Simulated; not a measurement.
# Angle-resolved view of monolayer H-MoSe2, part 3 of 3

Aim: the bands that angle-resolved photoemission would see on monolayer H-MoSe2, and the vacuum level.

What experiments report for this system:
- Band energy, valence band maximum at K minus that at Gamma: 0.44 eV (micro-ARPES; exfoliated monolayer, graphene cap, graphite support; 110 K; Monolayer on graphite with graphene cap; analyzer energy resolution about 50 meV). “Determination of band offsets, hybridization, and exciton binding in 2D semiconductor heterostructures”, 2017, pmc:5298850.
- Spin–orbit splitting, valence band splitting at K: 180 meV (ARPES (earlier work); monolayer MoSe2; rounded literature value quoted for comparison). Quoted in “Electronic Structure, Surface Doping, and Optical Response in Epitaxial WSe2 Thin Films”, 2016, arxiv:1603.06308.
- Band energy, STS feature V4 (band 3 near Gamma), depth below VBM: 1.42 eV (STS dI/dV peak; MBE ~0.8 ML film on epitaxial bilayer graphene; 5 K; STS peak assigned to band 3 by comparison with ARPES, whose printed band 3 value (1.08 eV) does not match). “Observation of giant bandgap renormalization and excitonic effects in a monolayer transition metal dichalcogenide semiconductor”, 2014, arxiv:1404.2331.

DFT, PBE, plane-wave PAW, default files, scalar-relativistic (the session's first sound run).

So far, gap on the k-mesh (eV): step 2 (the crystal that the slab is cut from) 0.888.

## (5) With spin–orbit coupling

This step: DFT, PBE, plane-wave PAW, default files, with spin-orbit coupling.

Spin–orbit coupling splits and shifts levels of heavy atoms, so the bands are solved again with spinors.

Input file input.yaml:

```yaml
crystal:
  lattice:
    - [3.2880000002, 0.0, 0.0]
    - [-1.6440000001, 2.8474915278, 0.0]
    - [0.0, 0.0, 18.225]
  atoms:
    - { symbol: Se, position: [0.6666666667, 0.3333333333, 0.5918096258] }
    - { symbol: Mo, position: [0.3333333333, 0.6666666667, 0.5] }
    - { symbol: Se, position: [0.6666666667, 0.3333333333, 0.4081903742] }
kpoints:
  mp_grid: { grid: [12, 12, 1] }
  band_path:
    path:
      - [0.3333333333333, 0.3333333333333, 0.0]
      - [0.0, 0.0, 0.0]
      - [0.5, 0.0, 0.0]
      - [0.3333333333333, 0.3333333333333, 0.0]
    npoints: 20
scf:
  occupations: { method: fermi_dirac, width: 0.02 }
  n_extra_bands: 16
hamiltonian:
  xc: pbe
  pseudopotentials: { kind: paw_fr }
output:
  forces: true
  write_potential: true
  volumetric_format: []
  fatbands: true
magnetization:
  noncollinear: true
  spin_orbit: true
```

On the command line:

```console
$ dft run input.yaml --threads 2 --pin off --max-ram 4096MiB --backend cpu --events-out ev --progress --plain --runs-dir out
```

It took 98 s on 2 threads of Arm Neoverse V2, shared host; peak memory 1 GiB.

This step gave:

| Property | Result |
| --- | --- |
| free energy | -15897.7163 eV |
| Fermi energy | 1.678 eV |
| gap on the k-mesh | 1.430 eV |
| gap on the path | 1.430 eV |
| least direct gap on the path | 1.430 eV |
| valence top on path | 0 eV |
| ionisation potential, upper face | 5.186 eV |
| upper vacuum level less the lowest empty level (Kohn–Sham affinity) | 3.756 eV |
| ionisation potential, lower face | 5.186 eV |

The electronic bands at the labelled points (eV, zero at the valence-band maximum; v1 is the highest filled band, c1 the lowest empty one):

| point | v4 | v3 | v2 | v1 | c1 | c2 | c3 | c4 |
| --- | --- | --- | --- | --- | --- | --- | --- | --- |
| K | -2.29 | -2.26 | -0.18 | 0.00 | 1.43 | 1.45 | 2.45 | 2.47 |
| halfway | -1.23 | -1.05 | -0.85 | -0.76 | 1.50 | 1.51 | 2.12 | 2.14 |
| Γ | -1.12 | -1.12 | -0.42 | -0.42 | 2.67 | 2.67 | 2.94 | 2.94 |
| halfway | -1.38 | -1.38 | -0.91 | -0.91 | 1.72 | 1.72 | 2.18 | 2.18 |
| M | -0.84 | -0.84 | -0.69 | -0.69 | 1.85 | 1.85 | 2.27 | 2.27 |
| halfway | -2.04 | -2.02 | -0.41 | -0.27 | 1.78 | 1.80 | 2.47 | 2.60 |
| K | -2.29 | -2.26 | -0.18 | 0.00 | 1.43 | 1.45 | 2.45 | 2.47 |

Side by side:

| quantity | this run | base run | difference |
| --- | --- | --- | --- |
| ionisation potential, upper face (eV) | 5.1861 | 5.2853 | -0.0992 |
| upper vacuum level less the lowest empty level (Kohn–Sham affinity) (eV) | 3.7563 | 3.748 | 0.00830 |
| gap on the k-mesh (eV) | 1.4298 | 1.5373 | -0.107 |

One result that differs is the gap on the k-mesh, 1.43 eV against 1.54 eV.

## (6) A slab without images along the normal

This step: DFT, PBE, plane-wave PAW, default files, scalar-relativistic.

Cutting the Coulomb interaction along the normal removes the images by another route.

Input file input.yaml:

```yaml
crystal:
  lattice:
    - [3.2880000002, 0.0, 0.0]
    - [-1.6440000001, 2.8474915278, 0.0]
    - [0.0, 0.0, 18.225]
  atoms:
    - { symbol: Se, position: [0.6666666667, 0.3333333333, 0.5918096258] }
    - { symbol: Mo, position: [0.3333333333, 0.6666666667, 0.5] }
    - { symbol: Se, position: [0.6666666667, 0.3333333333, 0.4081903742] }
  periodic: [true, true, false]
kpoints:
  mp_grid: { grid: [12, 12, 1] }
scf:
  occupations: { method: fermi_dirac, width: 0.02 }
  n_extra_bands: 8
hamiltonian:
  xc: pbe
  pseudopotentials: { kind: paw }
output:
  forces: true
  write_potential: true
  volumetric_format: []
  dos:
    projected: true
    de: 0.05
    e_range: [-30, 12]
    method: { smearing: { sigma: 0.12, scheme: gaussian } }
```

It took 8.6 s on 2 threads; peak memory 0.53 GiB; 17 s of CPU time.

Numbers from this step:

* free energy: -15896.2184 eV
* Fermi energy: -4.518 eV
* gap on the k-mesh: 1.537 eV
* ionisation potential, upper face: 5.285 eV
* upper vacuum level less the lowest empty level (Kohn–Sham affinity): 3.748 eV
* ionisation potential, lower face: 5.285 eV

Maxima picked by a test of local sharpness, so broad peaks and shoulders can be missing; peaks within 0.45 eV of a curve's cut are left out. Valence peaks, by row:

| photon energy (eV) | binding energy (eV) | height (% of the maximum within 13 eV) | main shell | its share (%) |
| --- | --- | --- | --- | --- |
| 40.8 | 12.33 | 34.13 | Mo 4d | 70.17 |
| 40.8 | 4.783 | 71.58 | Mo 4d | 80.99 |
| 40.8 | 3.733 | 73.34 | Mo 4d | 78.77 |
| 40.8 | 2.883 | 72.77 | Mo 4d | 86.06 |
| 40.8 | 2.033 | 62.94 | Mo 4d | 83.56 |
| 40.8 | 1.633 | 75.01 | Mo 4d | 84.29 |
| 40.8 | 0.6325 | 100 | Mo 4d | 93.48 |
| 150 | 12.38 | 100 | Se 4s | 86.61 |
| 150 | 4.783 | 64 | Se 4p | 49.35 |
| 150 | 3.733 | 72.43 | Se 4p | 47.85 |
| 150 | 3.033 | 61.06 | Se 4p | 48.81 |
| 150 | 1.683 | 62.9 | Mo 4d | 51.77 |
| 150 | 0.6825 | 64.96 | Mo 4d | 74.24 |
| 1487 | 12.38 | 100 | Se 4s | 89.7 |
| 1487 | 4.833 | 63.54 | Se 4p | 62.09 |
| 1487 | 3.733 | 72.89 | Se 4p | 59.09 |
| 1487 | 3.033 | 60.23 | Se 4p | 61.49 |
| 1487 | 1.683 | 60.94 | Se 4p | 57.97 |
| 1487 | 0.6825 | 55.58 | Mo 4d | 62.89 |
| 8048 | 12.38 | 100 | Se 4s | 98.23 |
| 8048 | 4.833 | 20.22 | Se 4p | 75.31 |
| 8048 | 3.733 | 27.84 | Se 4p | 59.71 |
| 8048 | 3.033 | 18.48 | Se 4p | 77.35 |
| 8048 | 1.733 | 18.67 | Se 4p | 74.2 |
| 8048 | 1.433 | 17.32 | Se 4p | 78.8 |
| 8048 | 0.9325 | 13.23 | Se 4p | 75.99 |

From the valence-band maximum. The planar mean, electrostatic potential by z:

| z (Å) | planar mean, electrostatic potential (eV) |
| --- | --- |
| 0 | 5.29 |
| 1 | 5.29 |
| 2 | 5.29 |
| 3 | 5.29 |
| 4 | 5.28 |
| 5 | 5.25 |
| 6 | 4.53 |
| 7 | -3.50 |
| 8 | -5.19 |
| 9 | -16.5 |
| 10 | -5.51 |
| 11 | -4.31 |
| 12 | 3.84 |
| 13 | 5.21 |
| 14 | 5.28 |
| 15 | 5.28 |
| 16 | 5.29 |
| 17 | 5.29 |
| 18 | 5.29 |
| 19 | 5.29 |
| 20 | 5.29 |
| 21 | 5.29 |
| 22 | 5.29 |
| 23 | 5.29 |
| 24 | 5.29 |
| 25 | 5.29 |
| 26 | 5.29 |
| 27 | 5.29 |
| 28 | 5.29 |
| 29 | 5.29 |
| 30 | 5.29 |

Spectra as before, but with a recipe of its own (widths, and in some runs the light), which changes peak heights and what is resolved: Gaussian 0.2 eV, Lorentzian 0.05 eV plus 0 times the binding energy, linear light, analyser at 54.7°, emission 45° from the normal, Fermi edge at 77 K; some photon energies differ too.

The two runs compared:

| quantity | this run | base run | difference |
| --- | --- | --- | --- |
| ionisation potential, upper face (eV) | 5.2852 | 5.2853 | -1.0e-4 |
| upper vacuum level less the lowest empty level (Kohn–Sham affinity) (eV) | 3.7479 | 3.748 | -1.0e-4 |
| gap on the k-mesh (eV) | 1.5373 | 1.5373 | 5.3e-6 |

The ionisation potential, upper vacuum level less the lowest empty level (Kohn–Sham affinity) and gap on the k-mesh move by 0.00 eV at most against the base run, and the converged energy is the same to the last digits.

## (7) Maps in the surface zone

Analysers record intensity over the zone at fixed energy, so the same weights are taken on a square grid of wave vectors.

Edit input.yaml of step 6 so:

```diff
@@ -9,3 +9,2 @@
     - { symbol: Se, position: [0.6666666667, 0.3333333333, 0.4081903742] }
-  periodic: [true, true, false]
 kpoints:
@@ -22,6 +21,18 @@
   volumetric_format: []
-  dos:
-    projected: true
-    de: 0.05
-    e_range: [-30, 12]
-    method: { smearing: { sigma: 0.12, scheme: gaussian } }
+  eigenstates:
+    kpoints:
+      - [0.2841236, -0.2620289, 0.0]
+      - [0.3736082, -0.3067712, 0.0]
+      - [0.4630927, -0.3515135, 0.0]
+      - [-0.4474227, -0.3962558, 0.0]
+      - [-0.3579382, -0.440998, 0.0]
+      - [-0.2684536, -0.4857403, 0.0]
+      # [... 73 more points ...]
+      - [-0.0894845, 0.0447423, 0.0]
+      - [0.0, 0.0, 0.0]
+    e_range: [-3.0, 1.5]
+    unfold:
+      supercell_matrix: [[1, 0, 0], [0, 1, 0], [0, 0, 1]]
+      layers:
+        axis: 3
+        edges: [0.192044, 0.433642, 0.455761, 0.544239, 0.566358, 0.807956]
```

Elapsed: 19 s, on 2 threads; peak memory 0.52 GiB.

This step gave:

```yaml
fermi_energy: 1.636 eV
```

A(k, E = -0.30 eV), top over kx and ky. Zero: valence-band maximum; centre [0, 0, 0]; axes [1, 0, 0], [0, 1, 0].

Ten even steps from '_' (0.022 eV⁻¹) to '@' (0.576 eV⁻¹):
```
____..%%==--..______..--==%%..____
______==____##++..++##____==______
______==____**++..++**____==______
____..##--++..______..++--##..____
____..##--______________--##..____
__..::..__________________..::..__
..%%@@..______..::..______..@@%%..
::..%%______..++##++..______%%..::
____**______::##@@##::______**____
::..%%______..++##++..______%%..::
..%%@@..______..::..______..@@%%..
__..::..__________________..::..__
____..##--______________--##..____
____..##--++..______..++--##..____
______==____**++..++**____==______
______==____##++..++##____==______
____..%%==--..______..--==%%..____
```
Columns: kx (Å⁻¹) from -1.37 to 1.37; rows upwards: ky (Å⁻¹) from -1.37 to 1.37.

A(k, E = -0.80 eV), top over kx and ky. Zero: valence-band maximum; centre [0, 0, 0]; axes [1, 0, 0], [0, 1, 0].

Ten even steps from '0' (0.01 eV⁻¹) to '9' (1.20 eV⁻¹):
```
23000000900000032
41000000600000014
41000000500000014
23000000900000032
39100013131000193
00271244444217200
00004127172140000
00003412121430000
00002661016620000
00003412121430000
00004127172140000
00271244444217200
39100013131000193
23000000900000032
41000000500000014
41000000600000014
23000000900000032
```
Columns: kx (Å⁻¹) from -1.37 to 1.37; rows upwards: ky (Å⁻¹) from -1.37 to 1.37.

Levels are drawn here with a half width of 0.08 eV, so heights of A(k,E) don't compare between steps with other widths.

In the map at -0.30 eV the intensity peaks 1.08 Å⁻¹ from the map's centre (the map runs past the first zone), and 27 % of the points pass 30 % of that peak; the grid step of 0.17 Å⁻¹ is coarse against sharp contours.

## (8) Other settings

This step: DFT, PBE, plane-wave PAW, default files, scalar-relativistic; changed: scf.occupations.method = "methfessel_paxton", scf.occupations.width = 0.3, basis.ecutwfc = "51.4 Ry", scf.mixing.algorithm = "msr1", scf.mixing.beta = 0.1.

Other settings are tried.

input.yaml, the sections that differ from step 7:

```yaml
scf:
  occupations: { method: methfessel_paxton, width: 0.3 }
  n_extra_bands: 8
  mixing: { algorithm: msr1, beta: 0.1 }
output:
  forces: true
  write_potential: true
  volumetric_format: []
  dos:
    projected: true
    de: 0.05
    e_range: [-30, 12]
    method: { smearing: { sigma: 0.12, scheme: gaussian } }
basis:
  ecutwfc: "51.4 Ry"
# crystal, kpoints, hamiltonian: as in step 7
```

Wall time 11 s (2 threads); peak memory 0.58 GiB.

Residual by cycle:

cycle, log10 residual and a bar from the least value:
```
        1       -2.3 ##############################
        2       -2.5 #############################
        3       -2.8 ###########################
        4       -3.2 #########################
        5       -4.7 #################
        6       -5.8 ###########
        7       -7.3 ####
        8       -8.0
```

The run finished with changed settings (scf.occupations.method = "methfessel_paxton", scf.occupations.width = 0.3, basis.ecutwfc = "51.4 Ry", scf.mixing.algorithm = "msr1" and scf.mixing.beta = 0.1); it serves as a test.

Side by side:

| quantity | this run | sound run | difference |
| --- | --- | --- | --- |
| free energy (eV) | -15896.22 | -15896.22 | -0.00254 |
| energy at zero smearing (eV) | -15896.22 | -15896.22 | -0.00257 |
| Fermi energy (eV) | 1.6156 | 1.6361 | -0.0205 |

## (9) Results

```json
{"ionisation potential": "5.29 eV", "electron affinity (Kohn–Sham)": "3.75 eV"}
```

**Reading.** The valence top of monolayer H-MoSe2 lies 5.29 eV below the vacuum and the lowest empty level 3.75 eV without spin–orbit coupling (5.19 and 3.76 eV with it). The gap on the path is direct at K; with spin–orbit coupling it is direct at K, 1.43 eV. The scalar-relativistic gap is 0.65 eV wider than in the crystal as given, the usual direction, since the bands that disperse along the stacking narrow in few sheets; relaxation of the sheet may add to it. At 1486.7 eV the valence spectrum has its highest listed peaks within 13 eV at 1.7 eV (Se 4p), 3.0 eV (Se 4p), 3.7 eV (Se 4p), 4.8 eV (Se 4p) and 12.4 eV (Se 4s). The shell named is the one with most of the intensity, cross sections included, not always the one with most states there. In the main run, from 1486.7 eV towards hard X-rays the Se 4s share grows by 24 points, as its cross section falls more slowly with photon energy than those of the shells it gains on. With spin-orbit coupling on, the ionisation potential moves from 5.29 to 5.19 eV. With Coulomb interaction cut along the normal, the ionisation potential stays within 0.02 eV. Against experiment, the valence top at K less that at Γ, with spin–orbit coupling, is 0.42 eV here and 0.44 eV measured (“Determination of band offsets, hybridization, and exciton binding in 2D semiconductor heterostructures”, 2017, pmc:5298850), alike to 0.05 eV. Against experiment, the spin–orbit splitting of the valence top at K is 0.18 eV here and 0.18 eV measured (quoted in “Electronic Structure, Surface Doping, and Optical Response in Epitaxial WSe2 Thin Films”, 2016, arxiv:1603.06308), alike to 0.05 eV. The in-plane lattice is the parent's, not this functional's own, and band edges are sensitive to such strain. The affinity uses the Kohn–Sham gap, which is too small, so the true affinity is lower and the true ionisation potential usually higher.

[Logs are printed without paths, hosts, clocks, repeated set-up lines and the standing remarks that a program may print on its own settings, such as how far it seeks lower states.]

[Hosts, paths, dates, database ids (printed as entryN), source tags and the programs' standing remarks are cut or masked in the printed files.]

[Maps of the electrostatic potential energy from the program leave out the sawtooth potential of an applied field or a dipole correction, so their vacuum need not be flat; work functions include it.]
